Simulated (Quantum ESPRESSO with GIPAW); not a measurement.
**Solid-state NMR of Li2O by GIPAW**

Aim: the magnetic shielding of every site in Li2O.

What was measured: 6Li isotropic shift 2.8 ppm, in “The Effect of Disorder on Endogenous MAS-DNP: Study of Silicate Glasses and Crystals” (Thomas et al., J. Phys. Chem. C (2023); PMC10009812), quoting earlier work. Shifts are on the scales named with the reference lines below.

Program: Quantum ESPRESSO with GIPAW 8.0dev (patched build). Level of theory: DFT, PBEsol, plane-wave PAW (pslibrary 1.0.0 recipes), scalar-relativistic, GIPAW; a patched development version of the program. Results are calculated unless marked as measured.

Most raw output is cut from this account.

## (1) The starting structure

Symmetry: Fm-3m, No. 225, cubic system. The conventional cell has a = 4.610 Å, b = 4.610 Å, c = 4.610 Å, α = 90.00°, β = 90.00°, γ = 90.00°. O has 8 Li at 2.00 Å nearest. Nearest to Li lie 4 O at 2.00 Å. Farther neighbours and most contacts between anions are not listed.

The cell is an entry of the Crystallography Open Database.

## (2) Ground state

The shielding is a linear response of the occupied states, which this run provides. It is converged far beyond what an energy needs, since the response uses the wavefunctions themselves. No empty states are asked for: the response is solved without them. The mesh has a spacing of 0.34 Å⁻¹ at most. The PAW files were made with ld1.x from the pslibrary 1.0.0 recipes, with GIPAW reconstruction switched on.

File scf.in:

```
&control
  calculation = 'scf'
  prefix = 'x'
  outdir = './tmp/'
  pseudo_dir = './'
/
&system
  ibrav = 0
  nat = 3
  ntyp = 2
  ecutwfc = 55
  ecutrho = 330
  nbnd = 6
/
&electrons
  conv_thr = 1.0d-10
  mixing_beta = 0.7
  electron_maxstep = 100
/
ATOMIC_SPECIES
  O 15.999 O.pbesol-n-kjpaw_psl.1.0.0-gipaw.UPF
  Li 6.940 Li.pbesol-sl-kjpaw_psl.1.0.0-gipaw.UPF
CELL_PARAMETERS angstrom
  0.00000000 2.30500000 2.30500000
  2.30500000 0.00000000 2.30500000
  2.30500000 2.30500000 0.00000000
ATOMIC_POSITIONS crystal
  O 0.00000000 0.00000000 0.00000000
  Li 0.75000000 0.75000000 0.75000000
  Li 0.25000000 0.25000000 0.25000000
K_POINTS automatic
  7 7 7 0 0 0
```

Launch:

```
mpirun -np 4 pw.x -nk 4 -in scf.in > scf.out
```

It took 7.4 s on 4 MPI ranks of Arm Neoverse V1, shared host; peak memory 0.25 GiB.

It converged in 45 cycles to an estimated accuracy of 3e-11 Ry, on 20 irreducible k-points.

## (3) Magnetic response

The job finds the current that a weak uniform field induces (applied as a long wave, q_gipaw) and the field that this current makes at each nucleus. On atoms with p or d valence electrons much of the paramagnetic part arises close to the nucleus, where the PAW partial waves rebuild the true states. pawproj makes the reconstruction use the PAW data sets' own projectors.

File nmr.in:

```
&inputgipaw
  job = 'nmr'
  prefix = 'x'
  tmp_dir = './tmp/'
  restart_mode = 'from_scratch'
  verbosity = 'low'
  q_gipaw = 0.01
  spline_ps = .true.
  conv_threshold = 1.0d-11
  use_nmr_macroscopic_shape = .false.
  pawproj(1) = .true.
  pawproj(2) = .true.
/
```

Launch:

```
mpirun -np 4 gipaw.x -in nmr.in > nmr.out
```

Wall time 25 s (4 MPI ranks); peak memory 0.19 GiB; 1.7 min of CPU time.

The f-sum rule is met to 4.0e-4 of 9.4 (0.004 %). Converged shieldings require that this miss be small, but a small miss does not prove them.

From the symmetric part of each tensor, with principal values σ11 ≤ σ22 ≤ σ33: σ_iso is their mean, the span is σ33 − σ11 and the skew 3(σ_iso − σ22)/span. (gipaw.x prints an anisotropy in another convention.)

| site | atom no. | atoms in cell | σ_iso (ppm) | span (ppm) | skew |
| --- | --- | --- | --- | --- | --- |
| O | 1 | 1 | 196.4 | 0.0 | - |
| Li | 2 | 2 | 76.99 | 0.00 | - |

The macroscopic shape term is switched off. For a spherical sample the valence susceptibility of this run would add about 6 ppm to every site, a rough estimate, since the susceptibility converges slowly and lacks part of the PAW terms. Differences within the crystal don't depend on it, but shieldings of different compounds can't be compared to better than a few ppm without it.

O and Li sit on cubic site symmetry, where the tensor must be isotropic.

## (4) From shieldings to shifts

A shielding is counted from the bare nucleus and a shift from a reference compound, with the opposite sign. Here the reference is a mean over several measured solids, with the slope held at one.

To turn shieldings into shifts, lines fitted to measured solids are used. 7Li: δ = (87.62 − σ), zero at aqueous Li+, fitted to 7 measured values, from Li2CO3, Li2S, Li2Si2O5, LiBr, LiCl, LiF and LiPF6, with a scatter of 0.91 ppm r.m.s. (this compound left out), with σ taken with the shape term of a sphere (6.5 ppm here). Kinds of site that fitted badly were split off after the misses were seen, so the scatter is that of the points kept.

Covalently bonded atoms count as neighbours within 1.18 times the sum of their radii. Otherwise a cation's neighbours lie within 1.2 times its shortest bond (1.3 for large cations, each anion's radius taken off where they differ), and an anion's are the cations that count it.

| site | atom no. | atoms in cell | surroundings | bonds (Å) | δ_iso (ppm) |
| --- | --- | --- | --- | --- | --- |
| O | 1 | 1 | bound to Li8 | 1.996 | - |
| Li | 2 | 2 | LiO4 | 1.996 | 4.18 |

## (5) Against experiment

| quantity | site | measured | calculated | difference |
| --- | --- | --- | --- | --- |
| 6Li isotropic shift (ppm) | Li | 2.8 | 4.18 | +1.38 |

## (6) What came out

- 7Li shift: 4.18 ppm
- 17O shielding without shape term: 196.4 ppm

7Li has one site (LiO4), with isotropic shift 4.18 ppm. Verdict on the shifts: 7Li good, missed by 1.4 ppm at most, 1.5 times the scatter of its line. No sound run at another cutoff or mesh is at hand, so convergence rests on the f-sum rule and on experience with these files. This build of gipaw.x prints that it is not audited and that its numbers are no references by themselves. It also reports spline_ps as false although the input sets it; why was not traced. pw.x warned of eigenvalues not converged in some cycles of 5 ground-state runs, which then met the threshold.

[Logs are printed without paths, hosts, clocks, repeated set-up lines and the standing remarks that a program may print on its own settings, such as how far it seeks lower states.]

[Hosts, paths, dates, database ids (printed as entryN), source tags and the programs' standing remarks are cut or masked in the printed files.]

[Where no reference line passes its bar on scatter, no shift is given, so a measured shift of this compound may stand uncompared.]
